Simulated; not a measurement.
# Optical spectrum of H2PtO2 (model structure), level by level, part 2 of 2

How far do the settings move the optical read-outs of H2PtO2 (model structure)? The cell was made here by substitution or stacking, whether or not such a phase is known.

DFT, PBE, plane-wave PAW, default files, scalar-relativistic, independent-particle optical response without local fields.

So far. Step 5 (Spin-orbit coupling): The strongest peak goes from 5.96 to 6.05 eV, at 5.8 times the base run's time.

## 7. Open boundary along the normal (continued)

The absorbance of the free sheet, E ∥ x has structure finer than the step of the table below, so its rows give means over 0.25 eV, whole bins alone (the curve runs from 0.3 to 12 eV). Peaks (eV: height): base run 1.450: 4.62, 4.450: 5.21, 5.950: 7.77, 7.950: 6.24, 8.950: 6.63, 10.300: 7.12, 11.500: 5.55; open boundary along the normal 4.450: 5.18, 5.950: 7.66, 7.500: 5.72, 8.150: 5.46, 9.100: 5.64, 10.000: 5.33, 10.650: 7.01.

The runs together, line E ∥ x. Table of absorbance of the free sheet, E ∥ x by photon energy; means over each step:

```csv
photon energy (eV),base run (%),open boundary along the normal (%)
0.50,1.38,1.38
0.75,0.737,0.736
1.00,0.906,0.906
1.25,1.85,1.85
1.50,3.71,3.71
1.75,3.63,3.63
2.00,2.81,2.82
2.25,2.06,2.06
2.50,1.58,1.58
2.75,1.27,1.27
3.00,0.664,0.661
3.25,0.702,0.695
3.50,0.874,0.871
3.75,0.905,0.912
4.00,1.47,1.48
4.25,3.17,3.18
4.50,4.71,4.69
4.75,4.09,4.06
5.00,3.84,3.85
5.25,4.18,4.25
5.50,5.07,5.12
5.75,5.94,5.92
6.00,6.61,6.48
6.25,3.91,3.73
6.50,3.50,3.60
6.75,3.48,3.67
7.00,3.45,3.74
7.25,3.88,3.58
7.50,4.25,4.85
7.75,4.73,4.11
8.00,5.55,4.89
8.25,4.72,4.86
8.50,3.26,4.24
8.75,3.47,3.55
9.00,5.89,4.63
9.25,4.06,4.69
9.50,3.09,3.71
9.75,3.95,4.50
10.00,4.99,5.10
10.25,6.60,4.63
10.50,5.64,5.14
10.75,4.90,6.28
11.00,4.95,5.38
11.25,5.00,4.82
11.50,5.27,4.53
11.75,3.86,4.45
```

The strongest peak stays at 5.96 eV, at 1.7 times the base run's time.

## 8. Coarser mesh, 10×10×1

A change of the response mesh tests the sum over the zone.

Input file input.yaml:

```yaml
crystal:
  lattice:
    - [3.6176921598, -0.174814106, 0.0]
    - [1.6351938517, 3.2317793245, 0.0]
    - [0.0, 0.0, 18.48]
  atoms:
    - { symbol: Pt, position: [0.331727042, 0.331727042, 0.5] }
    - { symbol: O, position: [0.6465844378, 0.6465844378, 0.4585694322] }
    - { symbol: O, position: [0.0168696462, 0.0168696462, 0.5414305678] }
    - { symbol: H, position: [0.6466605197, 0.6466605197, 0.4057876322] }
    - { symbol: H, position: [1.0167935643, 1.0167935643, 0.5942123678] }
kpoints:
  mp_grid: { grid: [11, 11, 1] }
scf:
  occupations: { method: fermi_dirac, width: 0.05 }
hamiltonian:
  xc: pbe
  pseudopotentials: { kind: paw }
output:
  optics:
    e_range: [0, 12]
    de: 0.05
    sigma: 0.05
    drude_damping: 0.1
    nscf_kmesh: { grid: [10, 10, 1] }
    bands: { spectra_wanted_up_to: 12 }
```

Launch:

```sh
$ dft run input.yaml --threads 4 --pin off --max-ram 8192MiB --backend cpu --events-out ev --progress --plain --runs-dir out
```

Numbers of over 12 decimals in the logs are rounded to 6 here.

Output:

```text
[...]
Crystal: 5 atoms, lattice volume = 221.343 Å³
Basis set: ecut = 420 eV, 4301 PW (Γ)
Bands: 21, of which v1, the nominal top of the filled ones, is band 16 counted from 1 (15 counted from 0)
[...]
k-points: 36 of 121
[...]
SCF 1 converged in 10 iterations: F = -13686.214060 eV  dr2 = 1.24e-12
[...]
SCF converged after 10 iterations
Free energy (F): -13686.214060 eV
[...]
Fermi energy:    0.009986 eV
[...]
(head of the table of spectra)
# intraband_term = drude
# n_periodic_directions = 2
[...]
# eps1_interband_at_0_completed(xx yy zz) = 9.666018 16.929045 1.912005
# k_sum = mesh_cells
# eps2_relative_error = 0.0039
# drude_weight_relative_error = 0.0036
# eps1_interband_at_0_relative_error = 0.0266
# f_sum_interband_n_eff(xx yy zz) = 13.067231 12.279959 14.758315
# f_sum_interband_n_eff_momentum_only(xx yy zz) = 10.773876 10.120171 12.358570
# fermi_ev = 0.019150
# fermi_mp_grid = 10 10 1
# fermi_mp_shift = 0 0 0
# occupation_method = fermi_dirac
# smearing_width_ev = 5e-2
# drude_damping_ev = 1e-1
[...]
# drude_plasma_energy_ev(xx yy zz) = 1.778170 2.011703 0.000000
# f_sum_intraband_n_eff(xx yy zz) = 0.507572 0.649649 0.000000
# f_sum_n_eff(xx yy zz) = 13.574803 12.929608 14.758315 of n_electrons = 32.000000
```

It took 12 s on 4 threads of AMD EPYC 9R45, shared host; peak memory 1.3 GiB; 43 s of CPU time.

Numbers from this step:

| Item | Value |
| --- | --- |
| strongest absorbance peak | 5.964 eV |
| peak absorbance | 7.800 % |
| bands summed | 57 |
| spectra valid up to | 18.10 eV |
| program's estimate of the k-sum error in Im epsilon | 0.39 % |
| electrons in the f-sum | 13.57 |

The absorbance of the free sheet, E ∥ x has structure finer than the step of the table below, so its rows give means over 0.25 eV, whole bins alone (the curve runs from 0.3 to 12 eV). Peaks (eV: height): base run 1.450: 4.62, 4.450: 5.21, 5.950: 7.77, 7.950: 6.24, 8.950: 6.63, 10.300: 7.12, 11.500: 5.55; coarser mesh, 10×10×1 1.450: 4.62, 4.450: 5.22, 5.950: 7.77, 7.950: 6.24, 8.950: 6.63, 10.300: 7.12, 11.500: 5.54.

The runs together, line E ∥ x. Absorbance of the free sheet, E ∥ x against photon energy; means over each step:

```csv
photon energy (eV),base run (%),"coarser mesh, 10×10×1 (%)"
0.50,1.38,1.38
0.75,0.737,0.737
1.00,0.906,0.904
1.25,1.85,1.85
1.50,3.71,3.71
1.75,3.63,3.63
2.00,2.81,2.81
2.25,2.06,2.06
2.50,1.58,1.58
2.75,1.27,1.27
3.00,0.664,0.664
3.25,0.702,0.702
3.50,0.874,0.875
3.75,0.905,0.905
4.00,1.47,1.47
4.25,3.17,3.17
4.50,4.71,4.71
4.75,4.09,4.09
5.00,3.84,3.84
5.25,4.18,4.18
5.50,5.07,5.07
5.75,5.94,5.93
6.00,6.61,6.61
6.25,3.91,3.91
6.50,3.50,3.50
6.75,3.48,3.48
7.00,3.45,3.46
7.25,3.88,3.88
7.50,4.25,4.25
7.75,4.73,4.74
8.00,5.55,5.55
8.25,4.72,4.72
8.50,3.26,3.26
8.75,3.47,3.48
9.00,5.89,5.89
9.25,4.06,4.06
9.50,3.09,3.09
9.75,3.95,3.95
10.00,4.99,4.99
10.25,6.60,6.60
10.50,5.64,5.64
10.75,4.90,4.89
11.00,4.95,4.95
11.25,5.00,5.00
11.50,5.27,5.27
11.75,3.86,3.86
```

The strongest peak stays at 5.96 eV, in 51 % of the base run's time.

## 9. Results

| Item | Value |
| --- | --- |
| strongest absorbance peak | 5.96 eV |
| peak absorbance | 7.80 % |

**Reading.** In the base run the highest peak of the absorbance, the carriers’ rise at the lowest energies apart, is 7.8 % of normally incident light, at 5.96 eV (E ∥ x, up to 12 eV). The carriers' damping of 0.1 eV is typed, not computed; it shapes the response at the lowest energies. The run has no spin polarisation; magnetic order or correlation, untested here, could change the spectrum. Spin-orbit coupling is left out of the base run although heavy atoms are present. In the base run the cell is 18.5 Å high, and the in-plane polarisability is (ε − 1) times that height over 4π; a run in another cell uses its own height. The Fermi-Dirac width of 0.05 eV acts as an electron temperature of 580 K in the carriers' term.

[Logs are printed without paths, hosts, clocks, repeated set-up lines and the standing remarks that a program may print on its own settings, such as how far it seeks lower states.]

[Hosts, paths, dates, database ids (printed as entryN), source tags and the programs' standing remarks are cut or masked in the printed files.]
